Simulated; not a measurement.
# Angle-resolved view of the (111) face of bcc Li (18-atom slab), part 3 of 3

Wanted: the bands by layer, the work function or ionisation potential, and valence spectra of the (111) face of bcc Li (18-atom slab).

DFT, PBEsol, plane-wave PAW, default files, scalar-relativistic.

So far, work function, upper face (eV): step 3 (relaxing the atoms) 2.90.

## Step 4: Bands by layer (continued)

Maxima picked by a test of local sharpness, so broad peaks and shoulders can be missing; peaks within 0.45 eV of a curve's cut are left out. Valence peaks, by row:

```
photon energy (eV)  binding energy (eV)  height (% of the maximum within 13 eV)  main shell  its share (%)
              21.2                 0.75                                     100       Li 2s          96.67
              21.2                 0.25                                   97.02       Li 2s          93.61
              40.8                 0.75                                     100       Li 2s          97.51
              40.8                 0.25                                   97.23       Li 2s          95.23
              1254                 0.75                                     100       Li 2s          99.92
              1254                 0.25                                   93.62       Li 2s          99.85
              1487                 0.75                                     100       Li 2s          99.94
              1487                 0.25                                   93.57       Li 2s          99.87
              9252                 0.75                                     100       Li 2s          99.99
              9252                  0.3                                   93.31       Li 2s          99.98
```

The planar mean, electrostatic potential oscillates, so the rows of the table below give means over windows of 1 Å about each position, cut where the curve ends. Its maxima inside the range that stand out by 2 % of the span (Å: eV): 7.3: -0.171, 9.2: -0.282, 10.1: 0.0360, 12.2: -0.486, 13.2: -0.368, 14.1: -0.391, 15.1: -0.397, 16.1: -0.391, 17.1: -0.368, 18.0: -0.486, 20.1: 0.0360, 21.0: -0.282, 22.9: -0.171. Its minima: 6.9: -0.623, 8.3: -1.71, 9.5: -0.555, 11.5: -1.01, 12.6: -0.785, 13.6: -0.775, 14.6: -0.787, 15.7: -0.787, 16.6: -0.775, 17.6: -0.785, 18.7: -1.01, 20.7: -0.555, 22.0: -1.71, 23.4: -0.623.

From the Fermi level. Planar mean, electrostatic potential against z; means over each step:

| z (Å) | planar mean, electrostatic potential (eV) |
| --- | --- |
| 0 | 2.91 |
| 1 | 2.91 |
| 2 | 2.90 |
| 3 | 2.90 |
| 4 | 2.86 |
| 5 | 2.61 |
| 6 | 1.33 |
| 7 | -0.398 |
| 8 | -1.34 |
| 9 | -0.635 |
| 10 | -0.247 |
| 11 | -0.898 |
| 12 | -0.693 |
| 13 | -0.549 |
| 14 | -0.565 |
| 15 | -0.577 |
| 16 | -0.569 |
| 17 | -0.546 |
| 18 | -0.643 |
| 19 | -0.956 |
| 20 | -0.288 |
| 21 | -0.484 |
| 22 | -1.44 |
| 23 | -0.478 |
| 24 | 0.757 |
| 25 | 2.48 |
| 26 | 2.83 |
| 27 | 2.89 |
| 28 | 2.90 |
| 29 | 2.90 |
| 30 | 2.91 |

Sums over each group's atoms; left-over states aren't shared out by site. Site centres, by row:

```
       group  element  shell  occupied states  centre of occupied part (eV)  centre up to the window's top (eV)
     layer 1       Li     2s           0.8214                        -1.057                              0.4023
     layer 2       Li     2s           0.9215                        -1.349                             -0.2354
     layer 3       Li     2s           0.9255                        -1.422                             -0.2567
      middle       Li     2s            3.664                        -1.433                             -0.2029
other layers       Li     2s            10.07                        -1.413                             -0.1776
```

The spectra weight each projected shell by its atomic cross section (Dirac–Hartree–Slater) and angular factor, for unpolarised light with the analyser at 45° from the beam. Broadening, on top of any smearing of the DOS itself: a Gaussian of 0.1 eV and a Lorentzian of 0.2 eV plus 0 times the binding energy (full widths), Fermi edge at 20 K. Each atom is damped by exp[−depth/(λ cos θ)], θ = 45° from the normal, λ from the universal curve. Curves are cut 10 eV under the photon energy, above any shell that the free atom's threshold puts out of reach, or at the lower edge of the window: 5.3 eV at 21.2 eV, 5.3 eV at 40.8 eV, 5.3 eV at 1253.6 eV, 5.3 eV at 1486.7 eV and 5.3 eV at 9251.7 eV. A star in tables and legends marks shells that hold the states left over by the projection (8.9 % of the filled ones), a stand-in for orbitals that the files don't project on. Dipole terms alone, which is rough above 3 keV; no background, satellites or final-state effects.

How the area divides among the shells (%):

```csv
shell,21.2 eV,40.8 eV,1253.6 eV,1486.7 eV,9251.7 eV
Li 2s,97.3,97.9,99.9,99.9,100.0
Li 2p*,2.7,2.1,0.1,0.1,0.0
```

Regions along c: top from 21.1 to 27.5 Å, middle from 12.8 to 17.5 Å.

States with weight above 0.08 nearest the zero at K of the zone, within the window kept, -3.4 to 3.7 eV (levels that the program groups as degenerate share a row):

```
E (eV)  weight, total  weight, top  weight, middle
 -1.21           2.00         0.32            0.18
 -1.21           1.00         0.14            0.07
 -0.82           2.00         0.44            0.68
 -0.81           1.00         0.20            0.34
 -0.32           2.00         0.43            0.49
 -0.29           1.00         0.19            0.18
  0.32           2.00         0.36            0.48
  0.36           1.00         0.14            0.34
  0.87           1.00         0.17            0.28
  0.87           1.00         0.17            0.28
```

States with weight above 0.08 nearest the zero at Γ of the zone, within the window kept, -3.4 to 3.7 eV (levels that the program groups as degenerate share a row):

| E (eV) | weight, total | weight, top | weight, middle |
| --- | --- | --- | --- |
| -2.36 | 1.00 | 0.23 | 0.23 |
| -1.71 | 1.00 | 0.22 | 0.20 |
| -1.02 | 1.00 | 0.22 | 0.23 |
| -0.27 | 1.00 | 0.23 | 0.17 |
| 0.59 | 1.00 | 0.28 | 0.20 |
| 1.35 | 1.00 | 0.28 | 0.15 |
| 2.17 | 1.00 | 0.25 | 0.17 |
| 2.24 | 2.00 | 0.15 | 0.76 |
| 2.31 | 2.00 | 0.12 | 0.80 |
| 2.45 | 2.00 | 0.34 | 0.17 |

States with weight above 0.08 nearest the zero at M of the zone, within the window kept, -3.4 to 3.7 eV (levels that the program groups as degenerate share a row):

```csv
E (eV),"weight, total","weight, top","weight, middle"
-0.82,1.00,0.23,0.26
-0.81,1.00,0.20,0.19
-0.18,1.00,0.21,0.18
-0.18,1.00,0.15,0.32
0.28,1.00,0.06,0.40
0.33,1.00,0.20,0.26
0.51,1.00,0.17,0.07
0.60,1.00,0.26,0.16
0.99,1.00,0.23,0.35
1.19,1.00,0.24,0.18
```

The largest force component on a free atom is 0.034 eV/Å, a little over the usual target of 0.03 eV/Å. At the Fermi level the DOS is 8.78 states/eV a cell.

## Step 5: What came out

```yaml
work_function: 2.91 eV
states_held_at_the_top: 2.43 eV at K (44 % on each face)
```

What this shows: The Fermi level of the (111) face of bcc Li (18-atom slab) lies 2.91 eV below the vacuum. 1 level of weight over 0.3 between −3.0 and 3.0 eV at the labelled points keeps to the outer layers (over 36 % in the top region, under 6 % in the middle), as surface states do; it lies at 2.43 eV (K), an empty state that only inverse or two-photon photoemission would see.

Run times and hardware (PBEsol, Li, cutoff 420 eV), all on 4 threads of Arm Neoverse V1, shared host:

| run | atoms | k-mesh | dense mesh | wall time |
| --- | --- | --- | --- | --- |
| SCF, fields at the nuclei and DOS | 1 | 16×16×16 | 22×22×22 | 1.5 s |
| relaxation of atoms | 18 | 6×6×1 | – | 11 s |
| SCF, states at listed k-points, fields at the nuclei and DOS | 18 | 12×12×1 | – | 32 s |

[Logs are printed without paths, hosts, clocks, repeated set-up lines and the standing remarks that a program may print on its own settings, such as how far it seeks lower states.]

[Hosts, paths, dates, database ids (printed as entryN), source tags and the programs' standing remarks are cut or masked in the printed files.]

[Maps of the electrostatic potential energy from the program leave out the sawtooth potential of an applied field or a dipole correction, so their vacuum need not be flat; work functions include it.]
